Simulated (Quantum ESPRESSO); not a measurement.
# MoSe2: band edges against volume, part 3 of 4

How do the gap and the masses of MoSe2 follow its volume? The cell was relaxed beforehand at this level; its volume lies 0.3 % over that of the starting entry.

Quantum ESPRESSO 7.5; DFT PBEsol, scalar-relativistic, plane waves, GBRV ultrasoft pseudopotentials.

So far, gap (eV): step 4 (band edges, V/V0 = 1) 0.874; step 6 (cell volume -2.0 %) 0.787; step 8 (cell volume +2.0 %) 0.963; step 10 (cell volume -4.0 %) 0.701; step 12 (cell volume +4.0 %) 1.05.

The database entry behind the starting cell has ideal inner coordinates that were not refined, so it need not match the best structure at ambient conditions.

## Step 14: Band edges, V/V0 = 0.94

bands.in reads:

```
 &control
  verbosity = 'high'
    calculation='bands',
    prefix='x',
    outdir='./tmp',
    pseudo_dir='./pseudo',
 /
 &system
  nbnd = 38
    ibrav=0,
    nat=6,
    ntyp=2,
    ecutwfc=40.0,
    ecutrho=240.0,
    occupations='smearing',
    smearing='gaussian',
    degauss=0.001,
 /
 &electrons
  diago_full_acc = .true.
  diago_thr_init = 1.0d-9
    conv_thr=1.0d-10,
    mixing_beta=0.7,
    electron_maxstep=100,
 /
  ATOMIC_SPECIES
 Mo     95.9500  Mo.upf
 Se     78.9710  Se.upf
CELL_PARAMETERS angstrom
     3.240321919    0.000000000    0.000000000
    -1.620160960    2.806201098    0.000000000
     0.000000000    0.000000000   12.526097549
ATOMIC_POSITIONS crystal
 Mo     0.333333333   0.666666667   0.250000000
 Mo     0.666666667   0.333333333   0.750000000
 Se     0.333333333   0.666666667   0.616807359
 Se     0.666666667   0.333333333   0.116807358
 Se     0.333333333   0.666666667   0.883192641
 Se     0.666666667   0.333333333   0.383192641
K_POINTS crystal
 106
  -0.370279400  0.185139700  0.000000000 1
  -0.349650870  0.174825435  0.000000000 1
  -0.370279400  0.203004531  0.000000000 1
  -0.370279400  0.185139700  0.079743614 1
  -0.355692826  0.190478756  0.000000000 1
  -0.355692826  0.165214070  0.000000000 1
  -0.355692826  0.177846413  0.056387250 1
  -0.355692826  0.177846413 -0.056387250 1
      [... 98 more points cut here ...]
```

Run with:

```sh
OMP_NUM_THREADS=1 mpirun -n 4 pw.x -nk 4 -in bands.in > bands.out
```

The log of the run:

```text
[banner, memory and clock lines left out]
Program PWSCF v.7.5

     Atomic positions and unit cell read from directory:
     ./tmp/x.save/
     Atomic positions from file used, from input discarded

     Message from routine setup:
     using ibrav=0 with symmetry is DISCOURAGED, use correct ibrav instead

     G-vector sticks info

     bravais-lattice index     =            0
     lattice parameter (alat)  =       6.0483  a.u.
     unit-cell volume          =     768.6336 (a.u.)^3
     number of atoms/cell      =            6
     number of atomic types    =            2
[...]
k =-0.3657 0.0204-0.0000 (  3280 PWs)   bands (ev):

[...]
14.7939  15.8231  18.6142  19.1769  19.9437  20.0577

          k =-0.3657 0.0000 0.0204 (  3278 PWs)   bands (ev):

[...]
14.8126  15.8103  18.6662  19.1458  20.0046  20.1615

     [... levels at further points cut ...]
          k = 0.0088-0.0088-0.0088 (  3290 PWs)   bands (ev):

[...]
8.9299   8.9469   8.9535   9.9381   9.9447  10.0171  10.0202  10.1517
    10.9288  11.5336  14.0469  14.0545  14.1475  14.1566  14.1962  14.1983
    14.4954  14.5040  17.0095  17.4444  19.3978  20.1430

     XML data file, pseudopotentials, collected wavefunctions
```

It took 83 s on 4 MPI ranks of Arm Neoverse V1, shared host; peak memory 0.12 GiB; 5.5 min of CPU time.

Principal masses from central differences at 0.008 and 0.03 1/Å; none where several bands meet, where no mass tensor could be fitted or where the gap at the point is too small for a parabola; 0.04 and 0.08 1/Å away from Γ, extrapolated to zero step, since the plane-wave count jumps with k. Band extrema:

```
      band     point       k1      k2  k3  valleys in the zone  degeneracy  E - E_VBM (eV)  direct gap there (eV)  m1 (m_e)  m2 (m_e)  m3 (m_e)  DOS mass of one valley (m_e)  conductivity mass (m_e)  non-parabolicity (1/eV)
conduction  Γ-K 0.56  -0.3703  0.1851   0                    6           1          0.6165                  1.722     0.415     0.425     0.601                         0.474                    0.467                        -
   valence         Γ        0       0   0                    1           1               0                  2.515     0.699     0.699      1.74                         0.947                    0.873                        -
```

The gap is 0.617 eV, -258 meV against the first member of the series.

## Step 15: Cell, V/V0 = 1.06

The cell differs from the one that the last finished run ended in (a 3.240 → 3.331 Å, b 3.240 → 3.331 Å, c 12.526 → 13.363 Å).

relax.in reads:

```
 &control
    calculation='vc-relax',
    prefix='x',
    outdir='./tmp',
    pseudo_dir='./pseudo',
    tprnfor=.true.,
    tstress=.true.,
    forc_conv_thr=1.5d-04,
    etot_conv_thr=1.0d-06,
    nstep=40,
 /
 &system
    ibrav=0,
    nat=6,
    ntyp=2,
    ecutwfc=40.0,
    ecutrho=240.0,
    occupations='smearing',
    smearing='gaussian',
    degauss=0.001,
 /
 &electrons
    conv_thr=1.0d-10,
    mixing_beta=0.7,
    electron_maxstep=100,
 /
 &ions
 /
 &cell
    press_conv_thr=0.1,
    cell_dofree='shape',
 /
ATOMIC_SPECIES
 Mo     95.9500  Mo.upf
 Se     78.9710  Se.upf
CELL_PARAMETERS angstrom
     3.331419263    0.000000000    0.000000000
    -1.665709632    2.885093712    0.000000000
     0.000000000    0.000000000   13.363232769
ATOMIC_POSITIONS crystal
 Mo     0.333333333   0.666666667   0.250000000
 Mo     0.666666667   0.333333333   0.750000000
 Se     0.333333333   0.666666667   0.622993862
 Se     0.666666667   0.333333333   0.122993861
 Se     0.333333333   0.666666667   0.877006138
 Se     0.666666667   0.333333333   0.377006138
K_POINTS automatic
 9 9 2 0 0 0
```

Run with:

```sh
OMP_NUM_THREADS=1 mpirun -n 4 pw.x -nk 4 -in relax.in > relax.out
```

The log of the run:

```text
[banner, memory and clock lines left out]
Program PWSCF v.7.5

     Message from routine setup:
     using ibrav=0 with symmetry is DISCOURAGED, use correct ibrav instead

     G-vector sticks info

     bravais-lattice index     =            0
     lattice parameter (alat)  =       6.2955  a.u.
     unit-cell volume          =     866.7570 (a.u.)^3
     number of atoms/cell      =            6
     number of atomic types    =            2
[...]
atom    6 type  2   force =     0.00000000    0.00000000    0.00004229

     Total force =     0.000085     Total SCF correction =     0.000001

     Computing stress (Cartesian axis) and pressure

          total   stress  (Ry/bohr**3)                   (kbar)     P=       -6.98
[...]
-0.00000000  -0.00004716   0.00000000           -0.00       -6.94        0.00
   0.00000000   0.00000000  -0.00004807            0.00        0.00       -7.07

     XML data file, charge density, pseudopotentials, collected wavefunctions
[key lines of the parts left out:]
!    total energy              =    -452.21085319 Ry
the Fermi energy is     9.8311 ev
convergence has been achieved in  12 iterations
```

Wall time 3.1 min (4 MPI ranks); peak memory 0.14 GiB; 12 min of CPU time.

The pressure is -0.70 GPa.

## Step 16: Band edges, V/V0 = 1.06

bands.in reads:

```
 &control
  verbosity = 'high'
    calculation='bands',
    prefix='x',
    outdir='./tmp',
    pseudo_dir='./pseudo',
 /
 &system
  nbnd = 38
    ibrav=0,
    nat=6,
    ntyp=2,
    ecutwfc=40.0,
    ecutrho=240.0,
    occupations='smearing',
    smearing='gaussian',
    degauss=0.001,
 /
 &electrons
  diago_full_acc = .true.
  diago_thr_init = 1.0d-9
    conv_thr=1.0d-10,
    mixing_beta=0.7,
    electron_maxstep=100,
 /
  ATOMIC_SPECIES
 Mo     95.9500  Mo.upf
 Se     78.9710  Se.upf
CELL_PARAMETERS angstrom
     3.275402193    0.000000000    0.000000000
    -1.637701097    2.836581506    0.000000000
     0.000000000    0.000000000   13.824226720
ATOMIC_POSITIONS crystal
 Mo     0.333333333   0.666666667   0.250000000
 Mo     0.666666667   0.333333333   0.750000000
 Se     0.333333333   0.666666667   0.629719161
 Se     0.666666667   0.333333333   0.129719160
 Se     0.333333333   0.666666667   0.870280839
 Se     0.666666667   0.333333333   0.370280839
K_POINTS crystal
 212
  -0.362851782  0.181425891  0.000000000 1
  -0.341999924  0.170999962  0.000000000 1
  -0.362851782  0.199484130  0.000000000 1
  -0.362851782  0.181425891  0.088007761 1
  -0.348107291  0.186822749  0.000000000 1
  -0.348107291  0.161284543  0.000000000 1
  -0.348107291  0.174053646  0.062230884 1
  -0.348107291  0.174053646 -0.062230884 1
      [... 204 more points cut here ...]
```

Run with:

```sh
OMP_NUM_THREADS=1 mpirun -n 4 pw.x -nk 4 -in bands.in > bands.out
```

The log of the run:

```text
[banner, memory and clock lines left out]
Program PWSCF v.7.5

     Atomic positions and unit cell read from directory:
     ./tmp/x.save/
     Atomic positions from file used, from input discarded

     Message from routine setup:
     using ibrav=0 with symmetry is DISCOURAGED, use correct ibrav instead

     G-vector sticks info

     bravais-lattice index     =            0
     lattice parameter (alat)  =       6.2955  a.u.
     unit-cell volume          =     866.7570 (a.u.)^3
     number of atoms/cell      =            6
     number of atomic types    =            2
[...]
k =-0.3691 0.0212 0.0000 (  3709 PWs)   bands (ev):

[...]
13.0413  13.5316  16.7821  17.0505  17.5257  17.7879

          k =-0.3691-0.0000 0.0212 (  3704 PWs)   bands (ev):

[...]
13.0505  13.5251  16.8152  17.0918  17.5233  17.8250

     [... levels at further points cut ...]
          k = 0.3635 0.5627-0.0245 (  3703 PWs)   bands (ev):

[...]
5.1658   5.2364   5.7717   5.7889   6.0757   6.1728   7.0495   7.1347
     9.1148   9.2184  10.7744  10.7930  11.4752  12.0692  12.2873  12.3433
    13.5880  13.7719  15.2282  15.9220  16.0601  16.6752

     XML data file, pseudopotentials, collected wavefunctions
```

Wall time 3 min (4 MPI ranks); peak memory 0.12 GiB.

Principal masses from central differences at 0.008 and 0.03 1/Å; none where several bands meet, where no mass tensor could be fitted or where the gap at the point is too small for a parabola; 0.04 and 0.08 1/Å away from Γ, extrapolated to zero step, since the plane-wave count jumps with k. Band extrema:

```
      band     point       k1      k2  k3  valleys in the zone  degeneracy  E - E_VBM (eV)  direct gap there (eV)  m1 (m_e)  m2 (m_e)  m3 (m_e)  DOS mass of one valley (m_e)  conductivity mass (m_e)  non-parabolicity (1/eV)
conduction  Γ-K 0.54  -0.3629  0.1814   0                    6           1           1.141                   1.97     0.505     0.575     0.759                         0.604                    0.596                        -
   valence         Γ        0       0   0                    1           1               0                  2.812     0.954      1.37      1.37                          1.21                      1.2                        -
conduction         K   0.3333  0.3333   0                    2           2           1.416                   1.51         -         -         -                             -                        -                        -
   valence         K   0.3333  0.3333   0                    2           1         -0.0941                   1.51     0.627     0.628      2.48                         0.992                    0.836                        -
```

The gap is 1.141 eV, +266 meV against the first member of the series.

## Step 17: Cell, V/V0 = 0.91

The cell differs from the one that the last finished run ended in (a 3.275 → 3.166 Å, b 3.275 → 3.166 Å, c 13.824 → 12.701 Å).

relax.in: that of step 15 with these lines changed.

```diff
@@ -36,5 +36,5 @@
 CELL_PARAMETERS angstrom
-     3.331419263    0.000000000    0.000000000
-    -1.665709632    2.885093712    0.000000000
-     0.000000000    0.000000000   13.363232769
+     3.166220343    0.000000000    0.000000000
+    -1.583110172    2.742027251    0.000000000
+     0.000000000    0.000000000   12.700574771
 ATOMIC_POSITIONS crystal
```

Run with:

```sh
OMP_NUM_THREADS=1 mpirun -n 4 pw.x -nk 4 -in relax.in > relax.out
```

The log of the run:

```text
[banner, memory and clock lines left out]
Program PWSCF v.7.5

     Message from routine setup:
     using ibrav=0 with symmetry is DISCOURAGED, use correct ibrav instead

     G-vector sticks info

     bravais-lattice index     =            0
     lattice parameter (alat)  =       5.9833  a.u.
     unit-cell volume          =     744.1027 (a.u.)^3
     number of atoms/cell      =            6
     number of atomic types    =            2
[...]
atom    6 type  2   force =    -0.00000000    0.00000000    0.00000363

     Total force =     0.000007     Total SCF correction =     0.000000

     Computing stress (Cartesian axis) and pressure

          total   stress  (Ry/bohr**3)                   (kbar)     P=       49.10
[...]
0.00000000   0.00033321   0.00000000            0.00       49.02        0.00
   0.00000000   0.00000000   0.00033482            0.00        0.00       49.25

     XML data file, charge density, pseudopotentials, collected wavefunctions
[key lines of the parts left out:]
!    total energy              =    -452.20212865 Ry
the Fermi energy is    12.4314 ev
convergence has been achieved in  12 iterations
```

Wall time 2.6 min (4 MPI ranks); peak memory 0.12 GiB; 10 min of CPU time.

The pressure is 4.91 GPa.

## Step 18: Band edges, V/V0 = 0.91

bands.in reads:

```
 &control
  verbosity = 'high'
    calculation='bands',
    prefix='x',
    outdir='./tmp',
    pseudo_dir='./pseudo',
 /
 &system
  nbnd = 38
    ibrav=0,
    nat=6,
    ntyp=2,
    ecutwfc=40.0,
    ecutrho=240.0,
    occupations='smearing',
    smearing='gaussian',
    degauss=0.001,
 /
 &electrons
  diago_full_acc = .true.
  diago_thr_init = 1.0d-9
    conv_thr=1.0d-10,
    mixing_beta=0.7,
    electron_maxstep=100,
 /
  ATOMIC_SPECIES
 Mo     95.9500  Mo.upf
 Se     78.9710  Se.upf
CELL_PARAMETERS angstrom
     3.218799087    0.000000000    0.000000000
    -1.609399544    2.787561779    0.000000000
     0.000000000    0.000000000   12.289038546
ATOMIC_POSITIONS crystal
 Mo     0.333333333   0.666666667   0.250000000
 Mo     0.666666667   0.333333333   0.750000000
 Se     0.333333333   0.666666667   0.614024911
 Se     0.666666667   0.333333333   0.114024910
 Se     0.333333333   0.666666667   0.885975089
 Se     0.666666667   0.333333333   0.385975089
K_POINTS crystal
 106
  -0.370501758  0.185250879  0.000000000 1
  -0.350010246  0.175005123  0.000000000 1
  -0.370501758  0.202997048  0.000000000 1
  -0.370501758  0.185250879  0.078234449 1
  -0.356012071  0.190554472  0.000000000 1
  -0.356012071  0.165457599  0.000000000 1
  -0.356012071  0.178006036  0.055320110 1
  -0.356012071  0.178006036 -0.055320110 1
      [... 98 more points cut here ...]
```

Run with:

```sh
OMP_NUM_THREADS=1 mpirun -n 4 pw.x -nk 4 -in bands.in > bands.out
```

The log of the run:

```text
[banner, memory and clock lines left out]
Program PWSCF v.7.5

     Atomic positions and unit cell read from directory:
     ./tmp/x.save/
     Atomic positions from file used, from input discarded

     Message from routine setup:
     using ibrav=0 with symmetry is DISCOURAGED, use correct ibrav instead

     G-vector sticks info

     bravais-lattice index     =            0
     lattice parameter (alat)  =       5.9833  a.u.
     unit-cell volume          =     744.1027 (a.u.)^3
     number of atoms/cell      =            6
     number of atomic types    =            2
[...]
k =-0.3644 0.0202-0.0000 (  3180 PWs)   bands (ev):

[...]
15.3373  16.5239  19.1471  19.7567  20.6398  20.7739

          k =-0.3644-0.0000 0.0202 (  3180 PWs)   bands (ev):

[...]
15.3593  16.5096  19.1958  19.7266  20.7302  20.8484

     [... levels at further points cut ...]
          k = 0.0087-0.0087-0.0087 (  3165 PWs)   bands (ev):

[...]
9.4865   9.5101   9.5167  10.5040  10.5098  10.6042  10.6071  10.6205
    11.6726  12.1525  14.6284  14.6357  14.7345  14.7369  14.7675  14.7759
    15.1287  15.1373  17.7228  18.1096  19.9334  20.8590

     XML data file, pseudopotentials, collected wavefunctions
```

Run time: 82 s. Hardware: 4 MPI ranks; peak memory 0.12 GiB; 5.5 min of CPU time.

Principal masses from central differences at 0.008 and 0.03 1/Å; none where several bands meet, where no mass tensor could be fitted or where the gap at the point is too small for a parabola; 0.04 and 0.08 1/Å away from Γ, extrapolated to zero step, since the plane-wave count jumps with k. Band extrema:

```
      band     point       k1      k2  k3  valleys in the zone  degeneracy  E - E_VBM (eV)  direct gap there (eV)  m1 (m_e)  m2 (m_e)  m3 (m_e)  DOS mass of one valley (m_e)  conductivity mass (m_e)  non-parabolicity (1/eV)
conduction  Γ-K 0.56  -0.3705  0.1853   0                    6           1          0.4916                  1.644     0.383     0.405     0.559                         0.442                    0.436                        -
   valence         Γ        0       0   0                    1           1               0                  2.477      0.61      0.61      2.23                         0.939                    0.804                        -
```

The gap is 0.492 eV, -383 meV against the first member of the series.

## Step 19: Cell, V/V0 = 0.88

The cell differs from the one that the last finished run ended in (a 3.219 → 3.131 Å, b 3.219 → 3.131 Å, c 12.289 → 12.559 Å).

relax.in: that of step 17 with these lines changed.

```diff
@@ -36,5 +36,5 @@
 CELL_PARAMETERS angstrom
-     3.166220343    0.000000000    0.000000000
-    -1.583110172    2.742027251    0.000000000
-     0.000000000    0.000000000   12.700574771
+     3.131037205    0.000000000    0.000000000
+    -1.565518603    2.711557759    0.000000000
+     0.000000000    0.000000000   12.559445593
 ATOMIC_POSITIONS crystal
```

Run with:

```sh
OMP_NUM_THREADS=1 mpirun -n 4 pw.x -nk 4 -in relax.in > relax.out
```

The log of the run:

```text
[banner, memory and clock lines left out]
Program PWSCF v.7.5

     Message from routine setup:
     using ibrav=0 with symmetry is DISCOURAGED, use correct ibrav instead

     G-vector sticks info

     bravais-lattice index     =            0
     lattice parameter (alat)  =       5.9168  a.u.
     unit-cell volume          =     719.5718 (a.u.)^3
     number of atoms/cell      =            6
     number of atomic types    =            2
[...]
atom    6 type  2   force =    -0.00000000   -0.00000000   -0.00001768

     Total force =     0.000035     Total SCF correction =     0.000002

     Computing stress (Cartesian axis) and pressure

          total   stress  (Ry/bohr**3)                   (kbar)     P=       80.01
[...]
0.00000000   0.00054321  -0.00000000            0.00       79.91       -0.00
   0.00000000   0.00000000   0.00054528            0.00        0.00       80.21

     XML data file, charge density, pseudopotentials, collected wavefunctions
[key lines of the parts left out:]
!    total energy              =    -452.19134551 Ry
the Fermi energy is    13.0929 ev
convergence has been achieved in  13 iterations
```

Elapsed: 2.5 min, on 4 MPI ranks; peak memory 0.12 GiB.

The pressure is 8.00 GPa.

(Part 3 of 4 ends here.)

[Launcher and loader lines and one remark on files are left out of these logs.]

[Logs are printed without paths, hosts, clocks, repeated set-up lines and the standing remarks that a program may print on its own settings, such as how far it seeks lower states.]

[Hosts, paths, dates, database ids (printed as entryN), source tags and the programs' standing remarks are cut or masked in the printed files.]
